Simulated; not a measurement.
# B_i (6-fold void) (0) in a 96-atom cell of B (R-3m)

Aim: the structure, spin and electronic states of B_i (6-fold void) in B (R-3m) with charge 0. The model is a cell of 96 host atoms with 1 B put in.

Program: an electronic-structure code. Level of theory: plane-wave PAW DFT, PBEsol, HSE06 and PBE0; relaxation and single points of a defect supercell. Results are calculated unless marked as measured.

Most raw output is cut from this account.

In doubt: a hybrid run on one k-point (steps 3, 4), which bears on gaps, levels and energies.

### 1. The starting structure

The cell holds 97 atoms: 97 B. Cell: a = 10.057 Å, b = 10.057 Å, c = 10.057 Å, α = 58.0°, β = 58.0°, γ = 58.0°. It derives from B (space group R-3m). Nearest the centre at fractional (0.250, 0.250, 0.250): B97 at 0.00 Å, B7 at 2.12 Å, B9 at 2.12 Å, B10 at 2.12 Å, B12 at 2.12 Å, B11 at 2.12 Å, B8 at 2.12 Å, B15 at 2.58 Å.

Known beforehand: the electronic dielectric constant, (10.40, 10.40, 7.74), and the static one, (10.58, 10.58, 7.78), from a response run on this crystal (DFPT, PBEsol) at that run's own cell.

The cell's shortest repeat is 9.8 Å.

The run is spin-polarised, with the moment locked to 1 μB.

### 2. Geometry, PBEsol

Random displacements of about 0.05 Å break the site symmetry at the start, so that the relaxation can reach a distorted minimum if there is one. Forces are taken at one point at (¼, ¼, ¼). The electron count is odd, so at least one spin is unpaired; this run locks the moment at 1 μB.

q0_M1.relax/input.yaml reads:

```yaml
crystal:
  lattice:
    - [2.43814393, 1.40766305, 4.16643309]
    - [-2.43814393, 1.40766305, 4.16643309]
    - [0.0, -2.8153261, 4.16643309]
  atoms:
    - { symbol: B, position: [0.010617, 0.653823, 0.010617] }
    - { symbol: B, position: [0.010617, 0.010617, 0.653823] }
    - { symbol: B, position: [0.653823, 0.010617, 0.010617] }
    - { symbol: B, position: [0.346177, 0.989383, 0.989383] }
    - { symbol: B, position: [0.989383, 0.346177, 0.989383] }
    - { symbol: B, position: [0.989383, 0.989383, 0.346177] }
    - { symbol: B, position: [0.221588, 0.629808, 0.221588] }
    - { symbol: B, position: [0.221588, 0.221588, 0.629808] }
    - { symbol: B, position: [0.629808, 0.221588, 0.221588] }
    - { symbol: B, position: [0.370192, 0.778412, 0.778412] }
    - { symbol: B, position: [0.778412, 0.370192, 0.778412] }
    - { symbol: B, position: [0.778412, 0.778412, 0.370192] }
  supercell: [2, 2, 2]
  defects: [{ interstitial: { symbol: B, position: [0.25, 0.25, 0.25] } }]
basis:
  ecutwfc: 420
  xc_grid: 2
hamiltonian:
  xc: pbesol
  pseudopotentials: { kind: paw, paw: { folder: soft_1 }, xc_functional: pbe }
kpoints:
  mp_grid: { grid: [1, 1, 1], shift: [0.25, 0.25, 0.25] }
magnetization:
  spin_polarized: true
  initial_magnetization: 1
  spin_locking: { lock_magnetization: hard }
scf:
  occupations: { method: fixed }
  max_iter: 80
output:
  forces: true
  charged_corrections:
    epsilon: [10.4, 10.4, 7.74]
    static_epsilon: [10.58, 10.58, 7.78]
    defect_position: [0.25, 0.25, 0.25]
relax:
  f_tol: 0.02
  max_steps: 60
  random_displacement: { amplitude: 0.05, seed: 8759 }
checkpoint:
  write: "../q0_M1.relax.run"
  compress: false
  write_wavefunctions: true
  write_every: 100000
```

Run with:

```sh
> dft run input.yaml --threads 8 --pin off --max-ram 18841MiB --backend cpu --events-out ev --progress --plain --runs-dir out
```

Elapsed: 2.5 min, on 8 threads of Arm Neoverse V2, shared host; peak memory 2.1 GiB; 19 min of CPU time.

Relaxation path (22 of 23):

| step | energy less that of the first step (eV) | largest force component (eV/Å) |
| --- | --- | --- |
| 1 | 0.0000 | 1.8204 |
| 2 | -1.7345 | 0.9383 |
| 3 | -2.7440 | 1.5652 |
| 4 | -3.1660 | 0.9178 |
| 5 | -3.6000 | 1.6508 |
| 6 | -3.8376 | 1.3233 |
| 7 | -4.0595 | 0.7660 |
| 8 | -4.1980 | 0.4487 |
| 9 | -4.2496 | 0.2715 |
| 10 | -4.2607 | 0.0606 |
| 11 | -4.2623 | 0.0269 |
| 13 | -4.2626 | 0.0086 |
| 14 | -4.2626 | 0.0094 |
| 15 | -4.2627 | 0.0092 |
| 16 | -4.2628 | 0.0188 |
| 17 | -4.2630 | 0.0287 |
| 18 | -4.2632 | 0.0251 |
| 19 | -4.2637 | 0.0267 |
| 20 | -4.2637 | 0.0356 |
| 21 | -4.2637 | 0.0266 |
| 22 | -4.2637 | 0.0355 |
| 23 | -4.2638 | 0.0037 |

Relaxation steps 20, 22 were tried and not accepted.

The atoms that moved most (Å, from the sites as typed, ahead of the random displacement, the mean shift of all atoms taken out):

| atom | dx | dy | dz | length |
| --- | --- | --- | --- | --- |
| B97 | -0.037 | -0.118 | 0.786 | 0.795 |
| B10 | -0.239 | 0.213 | 0.086 | 0.332 |
| B11 | 0.221 | -0.147 | -0.190 | 0.327 |
| B12 | -0.260 | 0.068 | 0.022 | 0.270 |
| B32 | -0.246 | 0.024 | 0.020 | 0.248 |
| B15 | 0.163 | -0.139 | -0.065 | 0.224 |
| B33 | -0.113 | 0.178 | 0.005 | 0.211 |
| B50 | 0.184 | -0.072 | -0.063 | 0.208 |

The largest force component ends at 0.0037 eV/Å, within the tolerance of 0.02 eV/Å. The energy fell by 4.26 eV, counted from the randomly displaced start.

Neighbours of B97 at the end:

| atom | distance (Å) |
| --- | --- |
| B11 | 1.607 |
| B10 | 1.631 |
| B12 | 1.692 |
| B13 | 2.184 |
| B49 | 2.483 |
| B26 | 2.579 |
| B15 | 2.621 |
| B50 | 2.686 |
| B27 | 2.708 |
| B53 | 2.723 |
| B19 | 2.731 |

Among the atoms that came to bonding distance: B10–B97 1.63 Å (from 2.12); B11–B97 1.61 Å (from 2.12); B12–B97 1.69 Å (from 2.12).

### 3. Relaxing the atoms, HSE06

A change of functional changes the forces, most of all where a carrier localises, so the structure is relaxed again under HSE06.

q0_M1.hrelax/input.yaml reads:

```yaml
crystal:
  checkpoint: "../q0_M1.relax.run"
  host: checkpoint
basis:
  ecutwfc: 420
  xc_grid: 2
hamiltonian:
  xc: hse06
  pseudopotentials: { kind: paw, paw: { folder: soft_1 } }
kpoints:
  mp_grid: { grid: [1, 1, 1], shift: [0.25, 0.25, 0.25] }
magnetization:
  spin_polarized: true
  initial_magnetization: 1
  spin_locking: { lock_magnetization: hard }
scf:
  occupations: { method: fixed }
  max_iter: 80
output:
  forces: true
  charged_corrections:
    epsilon: [10.4, 10.4, 7.74]
    static_epsilon: [10.58, 10.58, 7.78]
    defect_position: [0.25, 0.25, 0.25]
relax:
  f_tol: 0.03
  max_steps: 40
  escape_saddle: false
checkpoint:
  read: "../q0_M1.relax.run"
  write: "../q0_M1.hrelax.run"
  compress: false
  write_wavefunctions: true
  write_every: 100000
```

Wall time 9.6 min (8 threads); peak memory 3.4 GiB.

Step by step:

| step | energy less that of the first step (eV) | largest force component (eV/Å) |
| --- | --- | --- |
| 1 | 0.0000 | 0.2262 |
| 2 | -0.0256 | 0.1297 |
| 3 | -0.0366 | 0.0341 |
| 4 | -0.0377 | 0.0315 |
| 5 | -0.0384 | 0.0259 |

The atoms that moved most (Å):

| atom | dx | dy | dz | length |
| --- | --- | --- | --- | --- |
| B97 | 0.026 | 0.000 | 0.019 | 0.033 |
| B13 | -0.014 | -0.016 | -0.004 | 0.022 |
| B32 | 0.018 | 0.000 | -0.006 | 0.019 |
| B72 | -0.018 | 0.003 | 0.004 | 0.018 |
| B70 | -0.012 | 0.011 | 0.002 | 0.017 |
| B93 | -0.005 | 0.016 | 0.002 | 0.016 |
| B11 | 0.009 | -0.005 | 0.012 | 0.016 |
| B83 | 0.009 | 0.013 | 0.001 | 0.016 |

The largest force component ends at 0.0259 eV/Å, within the tolerance of 0.03 eV/Å. The energy fell by 0.04 eV.

Neighbours of B97 at the end:

| atom | distance (Å) |
| --- | --- |
| B11 | 1.592 |
| B10 | 1.630 |
| B12 | 1.691 |
| B13 | 2.224 |
| B49 | 2.486 |
| B26 | 2.597 |
| B15 | 2.603 |
| B50 | 2.660 |
| B27 | 2.713 |

### 4. Levels and charges at this geometry

This run also reports how far each state near the gap is spread, and the spin density at the nuclei.

q0_M1.hyb/input.yaml reads:

```yaml
crystal:
  checkpoint: "../q0_M1.hrelax.run"
  host: checkpoint
basis:
  ecutwfc: 420
  xc_grid: 2
hamiltonian:
  xc: hse06
  pseudopotentials: { kind: paw, paw: { folder: soft_1 } }
kpoints:
  mp_grid: { grid: [1, 1, 1], shift: [0.25, 0.25, 0.25] }
magnetization:
  spin_polarized: true
  initial_magnetization: 1
  spin_locking: { lock_magnetization: hard }
scf:
  occupations: { method: fixed }
  max_iter: 80
output:
  forces: true
  charged_corrections:
    epsilon: [10.4, 10.4, 7.74]
    static_epsilon: [10.58, 10.58, 7.78]
    defect_position: [0.25, 0.25, 0.25]
  eigenvalues: true
  eigenstates: { localisation: true }
  populations: true
  efg: {}
  write_density: true
  write_potential: true
  volumetric_format: npy
checkpoint:
  read: "../q0_M1.hrelax.run"
  write: "../q0_M1.hyb.run"
  compress: false
  write_wavefunctions: false
  write_every: 100000
```

Wall time 1.9 min (8 threads); peak memory 3.1 GiB; 14 min of CPU time.

From eigenstates.tsv, first k-point; energies on the run's zero. The participation number counts the atoms that a state is spread over, of 97; bands count from 0.

| spin | band | energy (eV) | occupation | participation | largest share on | share |
| --- | --- | --- | --- | --- | --- | --- |
| down | 139 | 7.640 | 1.00 | 44.1 | B73 | 0.05 |
| down | 140 | 7.684 | 1.00 | 41.2 | B30 | 0.05 |
| down | 141 | 7.694 | 1.00 | 42.6 | B28 | 0.05 |
| down | 142 | 8.185 | 1.00 | 17.6 | B11 | 0.14 |
| down | 143 | 8.454 | 1.00 | 57.3 | B47 | 0.03 |
| down | 144 | 8.768 | 1.00 | 53.6 | B35 | 0.03 |
| down | 145 | 10.682 | 0.00 | 28.3 | B97 | 0.16 |
| down | 146 | 10.889 | 0.00 | 40.5 | B97 | 0.08 |
| down | 147 | 11.179 | 0.00 | 86.0 | B84 | 0.02 |
| down | 148 | 11.281 | 0.00 | 73.4 | B7 | 0.03 |
| down | 149 | 11.292 | 0.00 | 68.3 | B68 | 0.03 |
| up | 140 | 7.671 | 1.00 | 48.9 | B1 | 0.04 |
| up | 141 | 7.686 | 1.00 | 47.8 | B28 | 0.04 |
| up | 142 | 8.082 | 1.00 | 19.4 | B97 | 0.12 |
| up | 143 | 8.442 | 1.00 | 56.2 | B47 | 0.03 |
| up | 144 | 8.762 | 1.00 | 52.5 | B35 | 0.03 |
| up | 145 | 9.078 | 1.00 | 6.4 | B97 | 0.39 |
| up | 146 | 10.809 | 0.00 | 33.5 | B97 | 0.10 |
| up | 147 | 11.164 | 0.00 | 85.2 | B84 | 0.03 |
| up | 148 | 11.261 | 0.00 | 67.1 | B69 | 0.03 |
| up | 149 | 11.273 | 0.00 | 76.0 | B7 | 0.03 |
| up | 150 | 11.401 | 0.00 | 78.0 | B45 | 0.03 |

Under HSE06 at one point at (¼, ¼, ¼), the highest filled state is spin up, spread over 6 of 97 atoms, and the lowest empty one, 1.60 eV above it, is spin down, spread over 28 of 97 atoms.

Valence electrons by atom (Löwdin), nearest atoms first, with the excess over far atoms of the same element, which can also hold differences between inequivalent host sites (the log counts sites from 0):

| atom | distance from the centre (Å) | electrons | excess |
| --- | --- | --- | --- |
| B97 | 0.81 | 2.915 | -0.069 |
| B7 | 2.12 | 2.898 | -0.086 |
| B8 | 2.13 | 2.952 | -0.032 |
| B9 | 2.14 | 2.956 | -0.028 |
| B11 | 2.14 | 3.093 | 0.109 |
| B12 | 2.20 | 2.971 | -0.013 |
| B10 | 2.26 | 2.982 | -0.002 |
| B13 | 2.43 | 2.996 | 0.012 |

The largest moments in the atoms' spheres: B97 0.20, B4 0.01, B6 0.01, B70 0.01, B9 0.01, B72 0.01 μB.

Isotropic hyperfine couplings from the contact spin densities (Fermi contact term with core polarisation, no dipolar part), the largest:

| atom | isotope | distance from the centre (Å) | contact spin density (e/Å³) | A (MHz) |
| --- | --- | --- | --- | --- |
| B97 | 11B | 0.81 | 2.32 | 493.1 |
| B53 | 11B | 2.50 | 0.0867 | 18.4 |
| B9 | 11B | 2.14 | 0.0774 | 16.5 |
| B8 | 11B | 2.13 | 0.0733 | 15.6 |
| B10 | 11B | 2.26 | 0.0587 | 12.5 |
| B17 | 11B | 2.53 | 0.0566 | 12.0 |
| B11 | 11B | 2.14 | 0.0561 | 11.9 |
| B27 | 11B | 2.71 | 0.0528 | 11.2 |
| B26 | 11B | 2.72 | 0.0517 | 11.0 |
| B49 | 11B | 2.48 | 0.0500 | 10.6 |

Spin density in the ac plane at fractional y = 0.250, through the centre, with atoms of B within 0.45 Å of it.

Values in e/Å³, 13 rows by 16 columns, each cell a mean:
```
0.00 0.00 0.00 0.00 0.00 0.00 0.00 0.00 0.00 0.00 0.00 0.00 0.00 0.00 0.00 0.00
0.00 0.00 0.00 0.00 0.00 0.00 0.00 0.00 0.00 0.00 0.00 0.00 0.00 0.00 0.00 0.00
0.00 0.00 0.00 0.00 0.00 0.00 0.00 0.00 0.00 0.00 0.00 0.00 0.00 0.00 0.00 0.00
0.00 0.00 0.00 0.00 0.00 0.00 0.00 0.00 0.00 0.00 0.00 0.00 0.00 0.00 0.00 0.00
0.00 0.00 0.00 0.00 0.00 0.00 0.00 0.00 0.00 0.00 0.00 0.00 0.00 0.00 0.00 0.00
0.00 0.00 0.00 0.00 0.00 0.00 0.00 0.00 0.00 0.00 0.00 0.00 0.00 0.00 0.00 0.00
0.00 0.00 0.00 0.00 0.00 0.00 0.00 0.00 0.00 0.00 0.00 0.00 0.00 0.00 0.00 0.00
0.00 0.00 0.01 0.01 0.02 0.02 0.00 0.00 0.00 0.00 0.00 0.00 0.00 0.00 0.00 0.00
0.00 0.00 0.05 0.14 0.08 0.05 0.02 0.00 0.00 0.00 0.00 0.00 0.00 0.00 0.00 0.00
0.00 0.00 0.02 0.15 0.30 0.08 0.01 0.00 0.00 0.00 0.00 0.00 0.00 0.00 0.00 0.00
0.00 0.00 0.00 0.02 0.08 0.09 0.02 0.00 0.00 0.00 0.00 0.00 0.00 0.00 0.00 0.00
0.00 0.00 0.00 0.00 0.00 0.01 0.00 0.00 0.00 0.00 0.00 0.00 0.00 0.00 0.00 0.00
0.00 0.00 0.00 0.00 0.00 0.00 0.00 0.00 0.00 0.00 0.00 0.00 0.00 0.00 0.00 0.00
```
Columns run along a (10.1 Å), rows up along c (10.1 Å). Atoms in or near the plane, at fractional coordinates: B at (0.27, 0.30).

Electrostatic potential energy in the ac plane at fractional y = 0.250, through the centre, with atoms of B within 0.45 Å of it. With pseudopotentials it is smooth inside the atoms' cores, unlike the true potential.

Values in eV, 13 rows by 16 columns, each cell a mean:
```
  1   7  11  10   7   4   6  -2   3   9  11   9   6   4   6  -5
  8  11  13  12   8  -8  -7   7   9  12  13  12   7 -10  -8   6
 10  11  13  13  12   8   2   7  10  10  13  13  12   7  -2   6
  9   6   9  12  13  13  10   9   8   4   8  13  13  13  10   8
  9   1  -8   6  12  13  12  10   8  -6 -10   7  12  13  12  10
  3   5  -1   2   9  12  10   5  -1   4  -2   3   9  11  11   8
 -2   0   9  10  10  11   7  -1  -2   3  10   9   9   9   7  -2
  3   8   9   7   7   8   9   5   6  10  12  10   6  -3   1   3
 10  11  11  -4 -13  -2   7  10  11  12  13  13  11   0  -9   5
  9   9  11   8  -7  -9   7  11   9   8  12  13  13  11   7   7
  9  -1   0  10  11   9  10  11   8  -5   0  11  13  13  12  10
  6   2  -8   3  10  12  11   7   5   2  -6   6  10  12  12   8
 -5   3   8   8   9  10   6   0  -4   5   9   8   9  10   7   1
```
Columns run along a (10.1 Å; values clipped at the 3rd and 97th percentile), rows up along c (10.1 Å). Atoms in or near the plane, at fractional coordinates: B at (0.27, 0.30).

Valence density in the ac plane at fractional y = 0.250, through the centre, with atoms of B within 0.45 Å of it. It is the smooth field of the valence electrons, not physical close to the nuclei.

Values in units of 1e-1 e/Å³, 13 rows by 16 columns, each cell a mean:
```
7.5 4.2 2.1 2.2 3.3 3.8 3.9 5.7 6.4 3.3 1.8 2.3 3.6 4.1 4.0 5.9
3.0 1.9 0.9 1.1 2.9 5.6 5.0 3.5 2.7 1.6 0.8 1.1 3.3 6.2 5.5 3.8
2.5 1.6 0.7 0.3 0.9 2.8 4.3 3.2 2.4 1.7 0.7 0.3 0.9 3.2 5.2 3.9
2.7 3.2 2.4 0.9 0.3 0.7 1.7 2.4 3.0 3.9 2.7 0.9 0.3 0.7 1.9 2.7
2.8 4.3 5.4 3.3 1.1 0.6 1.3 2.3 3.3 5.1 6.0 3.3 1.1 0.6 1.0 1.9
4.7 4.0 4.2 3.9 2.3 1.5 2.7 5.3 5.3 4.3 4.7 4.2 2.4 1.6 2.1 4.1
9.1 5.3 2.7 2.2 2.1 2.0 3.4 7.6 8.8 4.5 2.8 2.7 2.7 2.7 3.4 6.6
5.2 3.9 2.6 3.0 4.2 3.7 2.8 3.7 4.5 2.8 1.5 1.7 3.3 4.7 4.3 4.3
2.4 1.7 1.7 3.9 7.3 8.6 4.1 2.2 2.0 1.3 0.6 0.6 1.8 4.6 5.5 3.6
2.5 2.3 1.6 2.4 4.8 6.0 3.8 2.0 2.3 2.5 1.3 0.4 0.4 1.4 3.0 3.0
2.9 4.4 4.3 2.1 1.6 2.0 2.0 1.9 2.8 4.9 4.4 1.7 0.5 0.5 1.1 2.1
3.6 4.2 5.1 3.9 1.8 1.3 2.3 3.7 3.7 4.3 5.1 3.6 1.7 1.1 1.8 3.2
8.1 4.3 3.1 3.0 2.5 2.2 3.9 8.2 7.8 4.0 3.0 2.9 2.5 2.3 3.5 7.5
```
Columns run along a (10.1 Å), rows up along c (10.1 Å). Atoms in or near the plane, at fractional coordinates: B at (0.27, 0.30).

### 5. Single point, PBE0

PBE0 on the same structure is run to see how far the result rests on the functional; the sampling changes too, to a 2×2×2 shifted mesh, so differences hold both changes.

The sampling is now a 2×2×2 shifted mesh.

q0_M1.hyb2/input.yaml reads:

```yaml
crystal:
  checkpoint: "../q0_M1.hrelax.run"
  host: checkpoint
basis:
  ecutwfc: 420
  xc_grid: 2
hamiltonian:
  xc: pbe0
  pseudopotentials: { kind: paw, paw: { folder: soft_1 } }
kpoints:
  mp_grid: { grid: [2, 2, 2], shift: [0.5, 0.5, 0.5] }
magnetization:
  spin_polarized: true
  initial_magnetization: 1
  spin_locking: { lock_magnetization: hard }
scf:
  occupations: { method: fixed }
  max_iter: 80
output:
  forces: true
  charged_corrections:
    epsilon: [10.4, 10.4, 7.74]
    static_epsilon: [10.58, 10.58, 7.78]
    defect_position: [0.25, 0.25, 0.25]
  eigenvalues: true
checkpoint:
  read: "../q0_M1.hrelax.run"
  write: "../q0_M1.hyb2.run"
  compress: false
  write_wavefunctions: false
  write_every: 100000
```

Elapsed: 12 min, on 8 threads; peak memory 11 GiB; 1.5 h of CPU time.

Under PBE0 at a 2×2×2 shifted mesh the largest force component on this structure is 0.31 eV/Å, so it isn't at rest in these settings. Filled and empty levels lie 2.06 eV apart.

The largest moments in the atoms' spheres: B97 0.22, B6 0.01, B4 0.01, B70 0.01, B27 0.01, B9 0.01 μB.

From the caveats of place-levels on the PBE0 run of this state at a 2×2×2 shifted mesh, each cut to its opening words:

- charge 0 (1 μB): its sublattices stand up to 0.0098 Å off the host's, which by the two runs' forces adds about -0.05 eV to its energy against the host's, and moves the band [...]
- charge 0 (1 μB): its displacements don't fall off away from the defect: farther atoms stand 0.046 Å off the host's places
- charge 0 (1 μB): flagged: stability check not made

### 6. Results

```json
{
  "charge": "0",
  "total moment": "1.00 μB, locked in the input",
  "energy gained in the first finished relaxation of this state as set up": "4.26 eV, from the start as set up",
  "largest displacement from the places given at the start (HSE06)": "0.82 Å, counted against the far atoms",
  "neighbours of B97 (HSE06)": "B 1.59, B 1.63, B 1.69, B 2.22, B 2.49, B 2.60, B 2.60 Å",
  "highest filled state at the first k-point": "spin up, spread over 6 of 97 atoms",
  "lowest empty state at the first k-point": "1.60 eV above it, spin down, spread over 28 of 97 atoms",
  "largest moment in an atom's sphere": "0.22 μB on B97, 0.8 Å from the centre",
  "largest contact hyperfine coupling": "493 MHz (11B, B97)"
}
```

At charge 0 the cell relaxes by 4.26 eV from its start (a figure that depends in part on that start) in its first finished relaxation; after the last one (HSE06) atoms stand up to 0.82 Å from the places given at the start; at the first k-point the highest filled state is spread over 6 of 97 atoms and the lowest empty one lies 1.60 eV above it. place-levels (PBE0) holds charge 0 at 1 μB. The energy fell by 4.264 eV from the randomly displaced start; against the sites as typed, B97 ends farthest off, by 0.80 Å, once the mean shift is taken out. B97 ends 0.79 Å from where it was put, so the defect's name tells the start alone. Under HSE06, first to last step the energy falls by 0.038 eV; the largest move, 0.033 Å, is that of B97. Keep in mind: the structures are those of HSE06; force components of up to 0.31 eV/Å remain in a run at the final settings.

[Logs are printed without paths, hosts, clocks, repeated set-up lines and the standing remarks that a program may print on its own settings, such as how far it seeks lower states.]

[Hosts, paths, dates, database ids (printed as entryN), source tags and the programs' standing remarks are cut or masked in the printed files.]

[A defect's name tells the site on which it was built; relaxed atoms can leave that site.]

[For some hosts the program warned that the k-mesh of the response run may be too coarse for force constants and the static dielectric constant; such warnings are not shown here.]
